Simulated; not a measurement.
**Si3N4 (P6_3/m): G0W0 against the exchange fraction of its start**

Aim: G0W0 for Si3N4 (P6_3/m) as the exact-exchange fraction of the start is raised.

Program: an electronic-structure code. Level of theory: G0W0 on a series of starts, plane waves, PAW. Results are calculated unless marked as measured.

## Step 1: The structure

The structure is hexagonal, space group P6_3/m (No. 176). The conventional cell has a = 7.604 Å, b = 7.604 Å, c = 2.906 Å, α = 90.00°, β = 90.00°, γ = 120.00°. Nearest to Si lie 4 N at 1.73 to 1.74 Å. Nearest to N lie 3 Si at 1.74 Å. Nearest to N lie 3 Si at 1.73 Å. Farther neighbours and most contacts between anions are not listed.

As a file:

```cif
data_structure
_symmetry_space_group_name_H-M 'P 1'
_symmetry_Int_Tables_number 1
_cell_length_a 7.6044
_cell_length_b 7.6044
_cell_length_c 2.9063
_cell_angle_alpha 90.000
_cell_angle_beta 90.000
_cell_angle_gamma 120.000
_cell_volume 145.55
loop_
_atom_site_label
_atom_site_type_symbol
_atom_site_fract_x
_atom_site_fract_y
_atom_site_fract_z
_atom_site_occupancy
Si1 Si 0.76848 0.17456 0.25000 1
Si2 Si 0.59392 0.76848 0.75000 1
Si3 Si 0.82544 0.59392 0.25000 1
Si4 Si 0.23152 0.82544 0.75000 1
Si5 Si 0.40608 0.23152 0.25000 1
Si6 Si 0.17456 0.40608 0.75000 1
N7 N 0.03050 0.33024 0.25000 1
N8 N 0.70026 0.03050 0.75000 1
N9 N 0.66976 0.70026 0.25000 1
N10 N 0.96950 0.66976 0.75000 1
N11 N 0.29974 0.96950 0.25000 1
N12 N 0.33024 0.29974 0.75000 1
N13 N 0.66667 0.33333 0.25000 1
N14 N 0.33333 0.66667 0.75000 1
```

The cell and positions come from the Crystallography Open Database and are kept as given unless a step says otherwise.

## Step 2: Start PBE

G0W0 replaces the xc potential by the self-energy, built once from these orbitals. Only a window of levels is corrected, while the sums run over the empty bands that the input names. This step takes PAW set soft_1 files.

This step: G0W0 on PBE, plane waves, PAW; PAW set soft_1.

File input.yaml:

```yaml
crystal:
  lattice:
    - [7.6044, 0.0, 0.0]
    - [-3.8022, 6.5856035805, 0.0]
    - [0.0, 0.0, 2.9063]
  atoms:
    - { symbol: Si, position: [0.768477, 0.174557, 0.25] }
    - { symbol: Si, position: [0.59392, 0.768477, 0.75] }
    - { symbol: Si, position: [0.825443, 0.59392, 0.25] }
    - { symbol: Si, position: [0.231523, 0.825443, 0.75] }
    - { symbol: Si, position: [0.40608, 0.231523, 0.25] }
    - { symbol: Si, position: [0.174557, 0.40608, 0.75] }
    - { symbol: "N", position: [0.0305, 0.33024, 0.25] }
    - { symbol: "N", position: [0.70026, 0.0305, 0.75] }
    - { symbol: "N", position: [0.66976, 0.70026, 0.25] }
    - { symbol: "N", position: [0.9695, 0.66976, 0.75] }
    - { symbol: "N", position: [0.29974, 0.9695, 0.25] }
    - { symbol: "N", position: [0.33024, 0.29974, 0.75] }
    - { symbol: "N", position: [0.6666666667, 0.3333333333, 0.25] }
    - { symbol: "N", position: [0.3333333333, 0.6666666667, 0.75] }
kpoints:
  mp_grid: { grid: [3, 3, 4] }
hamiltonian:
  xc: pbe
  pseudopotentials: { kind: paw, paw: { folder: soft_1 } }
scf:
  occupations: { method: fixed }
gw:
  n_empty_bands: 607
  ecut_chi: 150.0
  qp_bands: [v4, c4]
  qp_kpoints: band_edges
  screening: { model: contour_deformation }
```

Run with:

```bash
dft run input.yaml --threads 2 --pin off --max-ram 92160MiB --backend cuda --events-out ev --progress --plain --runs-dir out --devices 1 --max-vram 13GiB
```

Numbers of over 12 decimals in the logs are rounded to 6 here.

The program printed:

```text
GPUs: using 1 of 1 available (devices: 1).
Engine: dft, x86_64-unknown-linux-gnu
Pseudopotentials: kind: paw
Pseudopotential: Si, paw, valence charge 4, recommended cutoff 420 eV (normal), soft_1/Si.paw
Pseudopotential: N, paw, valence charge 5, recommended cutoff 420 eV (normal), soft_1/N.paw
Functional definition: PBE
  parameter kappa = 0.804
  parameter beta = 0.066725
  exchange = pbe_x(kappa = kappa, mu = beta*pi^2/3)
  correlation = pbe_c(beta = beta)
device memory: the entry about to start is reckoned to put 1.7 GiB on a device that reports 58.2 GiB free (of which the cap on the GPU budget leaves the run 13.0 GiB)
GPU FFT provider: cuFFT
GPU libraries: cuBLAS 13.8.2, cuFFT 12.4.0, cuSOLVER 12.3.4
Crystal: 14 atoms, lattice volume = 145.546 Å³
Basis set: ecut = 420 eV, 2823 PW (Γ)
Bands: 46, of which v1, the nominal top of the filled ones, is band 32 counted from 1 (31 counted from 0)
Symmetry: 12 space group operations
Space group: P63/m (ITA 176), of the structure as read, at distance tolerance 5.3e-5 Å
k-points: 9 of 36
Non-local potential: Si, projectors of the file, l = 0: 2, l = 1: 2, l = 2: 1
Non-local potential: N, projectors of the file, l = 0: 2, l = 1: 2, l = 2: 1
PAW form: soft (Blöchl's): semilocal exchange-correlation on the pseudo side does not see the compensation charge
PAW one-centre angular grid: Si, 110 points (default); XC on 64 Gauss nodes
PAW one-centre angular grid: N, 110 points (default); XC on 64 Gauss nodes
Initial density: superposition of atomic densities (chi_scale 0.1, normalization cell, long waves kept (reshape's long-wave potential 0.02 eV rms))
Initial wavefunctions: pseudopotential atomic-orbital guess
GPU buffer pool allocated for 58320 grid points (all kernels)
GPU transforms: local potential and band sums: pruned to the plane-wave sphere, on 54×54×20
Functional: x = pbe(κ = 0.804, μ = 0.219515), c = pbe(β = 0.066725)
SCF iter   1: F=—  HF=-6913.295268 eV  |F-HF|=—  |Δ(HF+E_count)|=         —  Δρ=1.57e-1  dr2=3.74e1  ethr=3.10e-3  ⟨swp⟩=5.0  Hψ=1621  notcnv=0  defer=98
preconditioner: auto → Resta (q_TF=auto, 2.379 Å⁻¹)  ε∞=3.5  [insulator: Δε(μ)=6.053 eV  Ē_g=15.568 eV  n_scr=32 (ndim 8)  ℏωp=24.6 eV  f_vac=0.009  ε∞_Penn≈3.5]
SCF iter   2: F=—  HF=-6901.987923 eV  |F-HF|=—  |Δ(HF+E_count)|=    1.13e1  Δρ=4.97e-2  dr2=2.09e0  ethr=3.10e-3  ⟨swp⟩=3.6  Hψ=1110  notcnv=0  defer=94
SCF iter   3: F=—  HF=-6901.729278 eV  |F-HF|=—  |Δ(HF+E_count)|=   2.59e-1  Δρ=2.50e-2  dr2=5.07e-1  ethr=3.10e-3  ⟨swp⟩=1.0  Hψ=457  notcnv=0  defer=84
SCF iter   4: F=—  HF=-6901.713723 eV  |F-HF|=—  |Δ(HF+E_count)|=   1.56e-2  Δρ=2.19e-3  dr2=8.48e-3  ethr=7.92e-4  ⟨swp⟩=2.1  Hψ=396  notcnv=0  defer=104
SCF iter   5: F=—  HF=-6901.720958 eV  |F-HF|=—  |Δ(HF+E_count)|=   7.23e-3  Δρ=1.55e-3  dr2=3.52e-3  ethr=1.33e-5  ⟨swp⟩=2.9  Hψ=673  notcnv=0  defer=104
SCF iter   6: F=—  HF=-6901.720903 eV  |F-HF|=—  |Δ(HF+E_count)|=   5.45e-5  Δρ=3.91e-4  dr2=2.58e-4  ethr=5.50e-6  ⟨swp⟩=2.1  Hψ=625  notcnv=0  defer=104
SCF iter   7: F=—  HF=-6901.721065 eV  |F-HF|=—  |Δ(HF+E_count)|=   1.61e-4  Δρ=8.09e-5  dr2=1.59e-5  ethr=4.02e-7  ⟨swp⟩=2.0  Hψ=603  notcnv=0  defer=100
SCF iter   8: F=—  HF=-6901.721099 eV  |F-HF|=—  |Δ(HF+E_count)|=   3.46e-5  Δρ=2.05e-5  dr2=7.01e-7  ethr=2.48e-8  ⟨swp⟩=2.0  Hψ=669  notcnv=0  defer=90
SCF iter   9: F=-6901.721101 eV  HF=-6901.721101 eV  |F-HF|=2.17e-8  |Δ(HF+E_count)|=   1.59e-6  Δρ=2.76e-6  dr2=1.00e-8  ethr=1.56e-10  ⟨swp⟩=15.8  Hψ=2430  notcnv=0
SCF 1 converged in 9 iterations: F = -6901.721101 eV  dr2 = 1.00e-8
[...]
device memory: the entry about to start is reckoned to put 2.1 GiB on a device that reports 58.0 GiB free (of which the cap on the GPU budget leaves the run 13.0 GiB)
NSCF: frozen V_eff on 9 k-points
[...]
device memory: the entry about to start is reckoned to put 3.9 GiB on a device that reports 58.1 GiB free (of which the cap on the GPU budget leaves the run 13.0 GiB)
NSCF: frozen V_eff on 9 k-points
G₀W₀ screening: q 1/9
[... further progress lines ...]
device memory: the entry about to start is reckoned to put 0.6 GiB on a device that reports 56.1 GiB free (of which the cap on the GPU budget leaves the run 13.0 GiB)
NSCF: frozen V_eff on 1 k-points
device memory: the entry about to start is reckoned to put 0.6 GiB on a device that reports 56.1 GiB free (of which the cap on the GPU budget leaves the run 13.0 GiB)
NSCF: frozen V_eff on 1 k-points
SCF converged after 9 iterations
Free energy (F): -6901.721101 eV
Harris-Foulkes:  -6901.721101 eV  (|F-HF|=2.17e-8)
Internal energy: -6901.721101 eV  (E = F + TS)
E sigma→0 (E₀):  -6901.721101 eV
Fermi energy:    8.226900 eV
--- Per-component energies (eV) ---
  E_band       = 63.946927
  E_kinetic    = 1336.355470
  E_local      = -2030.166333  (includes V_loc(G=0)·N_el)
  E_nonlocal   = 405.664415
  E_hartree    = 719.157523
  E_xc         = -828.776731
  E_vxc        = -908.733567  (∫ρ·V_xc dr)
  E_paw        = -4099.010523  (= ΣΔE_a)
  E_vpaw       = -177.496320  (= ΣTr[D̂ρ^β])
  E_aug_tail   = 0.007446  (compensation charges beyond the density's cutoff)
  E_ewald      = -2404.952369
  E_smearing   = -0.000000  (= −TS)
  E_closure    = 0.000000  (closes the sum)
  Σ components = -6901.721101   (vs F -6901.721101, Δ=0.00e0)
--- Band table (eV; the first three rows and the last of 9) ---
  k-point 0: bands = [... 28 lower, 7.0100, 7.8383, 7.8965, 8.1033, 12.6213, 13.0378, 13.1921, 13.1921, ... 10 higher]
  k-point 1: bands = [... 28 lower, 6.7188, 6.9718, 6.9718, 8.2269, 13.9994, 13.9994, 14.8659, 15.0404, ... 10 higher]
  k-point 2: bands = [... 28 lower, 6.6665, 6.6665, 6.9516, 6.9516, 13.0170, 13.0170, 13.0170, 13.0170, ... 10 higher]
  k-point 8: bands = [... 28 lower, 6.8897, 6.8897, 7.1799, 7.1799, 13.3302, 13.3302, 14.1461, 14.1461, ... 10 higher]
--- G₀W₀: contour deformation, 6 samples at zero and on the imaginary axis and 1 off it, 36 q-points, 607 empty bands' worth ---
  eigenvalues of the whole cell's RPA ε∞ on this k-mesh (on a slab, of 1 + 4πα/V) = 3.9935, 3.9935, 4.2620; static W/v taken at q = 0 is 0.240650
  bands read: the sum over 639 bands ends inside a degenerate multiplet in 3 slots, whose members it reads at an even weight; the widest, k=2: bands 639 to 642 (counted from 1) at 1/4 each
  gw.qp_kpoints: band_edges: 8 of 9 stored k-points solved, in 1 pass; an edge of the gap read off the rows below is read off those points alone
    valence top: of the k-points left out ik 7 came nearest to being solved in a further pass, in band 32 (counted from 1, as in the quasiparticle table): it holds the edge there only if its correction is more favourable than any solved in that band by at least 0.789 eV; those differ by 0.168 eV
    conduction bottom: of the k-points left out ik 7 came nearest to being solved in a further pass, in band 33 (counted from 1, as in the quasiparticle table): it holds the edge there only if its correction is more favourable than any solved in that band by at least 0.856 eV; those differ by 0.168 eV
    ik  band        ε_KS         Σx   Σc(E_QP)       V_xc       Z   E_QP_lin       E_QP  E_QP is
     0    29      7.0100   -21.5623     3.1252   -17.4010  0.7928     5.9649     5.9739  root
     0    30      7.8383   -21.6516     3.2524   -17.4036  0.7885     6.8341     6.8427  root
     0    31      7.8965   -21.7688     3.1138   -17.6903  0.7896     6.9242     6.9318  root
     0    32      8.1033   -21.8963     3.2416   -17.6882  0.7890     7.1290     7.1368  root
     0    33     12.6213    -7.1588    -4.5244   -12.4840  0.8334    13.4263    13.4221  root
     0    34     13.0378    -8.5278    -4.2215   -13.4080  0.8287    13.6993    13.6965  root
     0    35     13.1921    -8.1400    -4.5619   -13.5837  0.8261    14.0793    14.0739  root
     0    36     13.1921    -8.1400    -4.5619   -13.5837  0.8261    14.0793    14.0739  root
     1    29      6.7188   -21.2080     3.3206   -16.7948  0.7875     5.6150     5.6263  root
     1    30      6.9718   -21.5024     3.1953   -17.2543  0.7909     5.9094     5.9190  root
     1    31      6.9718   -21.5024     3.1953   -17.2543  0.7909     5.9094     5.9190  root
     1    32      8.2269   -21.8897     3.0873   -17.8687  0.7910     7.2864     7.2932  root
     1    33     13.9994    -7.6423    -4.6559   -13.1229  0.8254    14.8290    14.8241  root
     1    34     13.9994    -7.6423    -4.6559   -13.1229  0.8254    14.8290    14.8241  root
[...]
8    32      7.1799   -21.2162     3.2250   -16.9342  0.7886     6.1130     6.1230  root
     8    33     13.3302    -7.9342    -4.5215   -13.2611  0.8280    14.1400    14.1356  root
     8    34     13.3302    -7.9342    -4.5215   -13.2611  0.8280    14.1400    14.1356  root
     8    35     14.1461    -6.9042    -4.5004   -12.1180  0.8296    14.8630    14.8594  root
     8    36     14.1461    -6.9042    -4.5004   -12.1180  0.8296    14.8630    14.8594  root
```

It took 19 s on 1 × NVIDIA H100 80GB HBM3 (shared by 6 runs) with 2 threads of AMD EPYC 7R13 (Zen 3), shared host; peak memory 1.8 GiB; 23 s of CPU time.

Numbers from this step:

```
bands summed                                 : 639
RPA ε∞ on this mesh (eigenvalues)            : 3.994, 3.994, 4.262
plane waves in the screening matrix          : 611
q-points in the mesh                         : 36
G0W0 gap on the mesh                         : 6.129 eV
k of the valence top                         : 0, 0, 0.25
k of the conduction bottom                   : 0, 0, 0
starting gap on the mesh                     : 4.394 eV
Z at the valence top                         : 0.7910
Z at the conduction bottom                   : 0.8334
least direct G0W0 gap on the computed points : 6.285 eV
```

The gap on the mesh goes from 4.39 eV to 6.13 eV, a correction of +1.73 eV. Between the two edge states, bare exchange in place of the xc potential would open the gap by 9.35 eV, and correlation takes back 7.61 eV.

## Step 3: Start PBE with 10 % exact exchange

The share of exact exchange in the start is moved, to follow start and result together. These starts are built on PBE, whatever the semilocal base run was.

This step: G0W0 on PBE with a share 0.1 of exact exchange, plane waves, PAW; PAW set soft_1.

input.yaml, as its differences from that of step 2:

```diff
@@ -23,3 +23,3 @@
 hamiltonian:
-  xc: pbe
+  xc: { exchange: pbe, correlation: pbe, exx: { coeff: 0.1 } }
   pseudopotentials: { kind: paw, paw: { folder: soft_1 } }
```

The program printed:

```text
GPUs: using 1 of 1 available (devices: 1).
[...]
davidson cushion auto → on  (no smearing: the cushion is to keep the highest requested band from converging to the state above it; pin scf.eigensolver.cushion to override)
[...]
GPU FFT provider: cuFFT
GPU libraries: cuBLAS 13.8.2, cuFFT 12.4.0, cuSOLVER 12.3.4
Crystal: 14 atoms, lattice volume = 145.546 Å³
Basis set: ecut = 420 eV, 2823 PW (Γ)
Bands: 46, of which v1, the nominal top of the filled ones, is band 32 counted from 1 (31 counted from 0)
Symmetry: 12 space group operations
[...]
k-points: 9 of 36
[...]
GPU buffer pool allocated for 58320 grid points (all kernels)
[...]
SCF iter   1: F=—  HF=-6913.260843 eV  |F-HF|=—  |Δ(HF+E_count)|=         —  Δρ=1.57e-1  dr2=3.74e1  ethr=1.00e-1  ⟨swp⟩=4.8  Hψ=1563  notcnv=0
[...]
0    29      6.4669   -21.6135     2.9550   -17.9583  0.8076     5.7632     5.7666  root
     0    30      7.2979   -21.6753     3.0701   -17.9494  0.8036     6.6390     6.6420  root
     0    31      7.3649   -21.7906     2.9478   -18.2055  0.8045     6.7248     6.7276  root
     0    32      7.5687   -21.9079     3.0611   -18.2161  0.8040     6.9352     6.9379  root
     0    33     12.9796    -7.0690    -4.3757   -12.0419  0.8455    13.5788    13.5769  root
     0    34     13.3805    -8.1212    -4.0657   -12.6235  0.8425    13.8181    13.8171  root
     0    35     13.5707    -8.0241    -4.4153   -13.1073  0.8388    14.2412    14.2386  root
     0    36     13.5707    -8.0241    -4.4153   -13.1073  0.8388    14.2412    14.2386  root
[...]
8    33     13.6954    -7.7905    -4.3800   -12.7670  0.8405    14.2938    14.2918  root
     8    34     13.6954    -7.7905    -4.3800   -12.7670  0.8405    14.2938    14.2918  root
     8    35     14.5037    -6.7079    -4.3354   -11.5427  0.8426    15.0045    15.0031  root
     8    36     14.5037    -6.7079    -4.3354   -11.5427  0.8426    15.0045    15.0031  root
[key lines of the parts left out:]
Free energy (F): -6903.649842 eV
Fermi energy:    7.706482 eV
```

The job ended after 71 s (1 × NVIDIA H100 80GB HBM3 (shared by 6 runs) with 2 threads; peak memory 2.2 GiB; 85 s of CPU time).

This step gave:

- bands summed: 639
- RPA ε∞ on this mesh (eigenvalues): 3.658, 3.658, 3.880
- plane waves in the screening matrix: 611
- q-points in the mesh: 36
- G0W0 gap on the mesh: 6.483 eV
- k of the valence top: 0, 0, 0.25
- k of the conduction bottom: 0, 0, 0
- starting gap on the mesh: 5.273 eV
- Z at the valence top: 0.8058
- Z at the conduction bottom: 0.8455
- least direct G0W0 gap on the computed points: 6.639 eV

Against the run with 3×3×4 mesh, 607 empty bands, screening to 150 eV, PAW set soft_1 files on PBE, the gap moves by +0.35 eV, while the start moved by +0.88 eV.

## Step 4: Start PBE with 15 % exact exchange

This step: G0W0 on PBE with a share 0.15 of exact exchange, plane waves, PAW; PAW set soft_1.

input.yaml, as its differences from that of step 3:

```diff
@@ -23,3 +23,3 @@
 hamiltonian:
-  xc: { exchange: pbe, correlation: pbe, exx: { coeff: 0.1 } }
+  xc: { exchange: pbe, correlation: pbe, exx: { coeff: 0.15 } }
   pseudopotentials: { kind: paw, paw: { folder: soft_1 } }
```

The program printed:

```text
GPUs: using 1 of 1 available (devices: 1).
[...]
GPU FFT provider: cuFFT
GPU libraries: cuBLAS 13.8.2, cuFFT 12.4.0, cuSOLVER 12.3.4
Crystal: 14 atoms, lattice volume = 145.546 Å³
Basis set: ecut = 420 eV, 2823 PW (Γ)
Bands: 46, of which v1, the nominal top of the filled ones, is band 32 counted from 1 (31 counted from 0)
Symmetry: 12 space group operations
[...]
k-points: 9 of 36
[...]
0    35     13.7611    -7.9687    -4.3450   -12.8700  0.8446    14.3191    14.3174  root
     0    36     13.7611    -7.9687    -4.3450   -12.8700  0.8446    14.3191    14.3174  root
[...]
8    33     13.8787    -7.7207    -4.3123   -12.5211  0.8462    14.3681    14.3669  root
     8    34     13.8787    -7.7207    -4.3123   -12.5211  0.8462    14.3681    14.3669  root
     8    35     14.6817    -6.6107    -4.2572   -11.2580  0.8485    15.0727    15.0719  root
     8    36     14.6817    -6.6107    -4.2572   -11.2580  0.8485    15.0727    15.0719  root
[key lines of the parts left out:]
Free energy (F): -6904.646842 eV
Fermi energy:    7.442381 eV
```

It took 72 s on 1 × NVIDIA H100 80GB HBM3 (shared by 6 runs) with 2 threads; peak memory 2.2 GiB; 80 s of CPU time.

Numbers from this step:

- bands summed: 639
- RPA ε∞ on this mesh (eigenvalues): 3.515, 3.515, 3.719
- plane waves in the screening matrix: 611
- G0W0 gap on the mesh: 6.651 eV
- k of the valence top: 0, 0, 0.25
- k of the conduction bottom: 0, 0, 0
- starting gap on the mesh: 5.717 eV
- least direct G0W0 gap on the computed points: 6.806 eV

Against the run with 3×3×4 mesh, 607 empty bands, screening to 150 eV, PAW set soft_1 files on PBE with 10 % exact exchange, the gap moves by +0.17 eV, while the start moved by +0.44 eV.

## Step 5: Start PBE with 30 % exact exchange

This step: G0W0 on PBE with a share 0.3 of exact exchange, plane waves, PAW; PAW set soft_1.

input.yaml, as its differences from that of step 4:

```diff
@@ -23,3 +23,3 @@
 hamiltonian:
-  xc: { exchange: pbe, correlation: pbe, exx: { coeff: 0.15 } }
+  xc: { exchange: pbe, correlation: pbe, exx: { coeff: 0.3 } }
   pseudopotentials: { kind: paw, paw: { folder: soft_1 } }
```

The program printed:

```text
GPUs: using 1 of 1 available (devices: 1).
[...]
GPU FFT provider: cuFFT
GPU libraries: cuBLAS 13.8.2, cuFFT 12.4.0, cuSOLVER 12.3.4
Crystal: 14 atoms, lattice volume = 145.546 Å³
Basis set: ecut = 420 eV, 2823 PW (Γ)
Bands: 46, of which v1, the nominal top of the filled ones, is band 32 counted from 1 (31 counted from 0)
Symmetry: 12 space group operations
[...]
k-points: 9 of 36
[...]
0    35     14.3356    -7.8112    -4.1454   -12.1625  0.8601    14.5417    14.5415  root
     0    36     14.3356    -7.8112    -4.1454   -12.1625  0.8601    14.5417    14.5415  root
[...]
8    33     14.4308    -7.5188    -4.1196   -11.7890  0.8615    14.5814    14.5813  root
     8    34     14.4308    -7.5188    -4.1196   -11.7890  0.8615    14.5814    14.5813  root
     8    35     15.2123    -6.3262    -4.0376   -10.4205  0.8644    15.2690    15.2690  root
     8    36     15.2123    -6.3262    -4.0376   -10.4205  0.8644    15.2690    15.2690  root
[key lines of the parts left out:]
Free energy (F): -6907.761781 eV
Fermi energy:    6.636631 eV
```

The job ended after 76 s (1 × NVIDIA H100 80GB HBM3 (shared by 6 runs) with 2 threads; peak memory 2.2 GiB; 91 s of CPU time).

This step gave:

* bands summed: 639
* RPA ε∞ on this mesh (eigenvalues): 3.162, 3.162, 3.322
* plane waves in the screening matrix: 611
* G0W0 gap on the mesh: 7.121 eV
* k of the valence top: 0, 0, 0.25
* k of the conduction bottom: 0, 0, 0
* starting gap on the mesh: 7.065 eV
* least direct G0W0 gap on the computed points: 7.273 eV

Against the run with 3×3×4 mesh, 607 empty bands, screening to 150 eV, PAW set soft_1 files on PBE with 15 % exact exchange, the gap moves by +0.47 eV, while the start moved by +1.35 eV.

(Part 1 of 2 ends here.)

[Paths, hosts, dates, memory and timing lines, banners, echoed tables and standing remarks are left out of the program output.]

[Logs are printed without paths, hosts, clocks, repeated set-up lines and the standing remarks that a program may print on its own settings, such as how far it seeks lower states.]

[Runs of the session that timed out or met a known fault of the program may be left out.]

[Cells called generated may have been cut or substituted from an entry of the Crystallography Open Database or the Materials Project.]

[Hosts, paths, dates, database ids (printed as entryN), source tags and the programs' standing remarks are cut or masked in the printed files.]
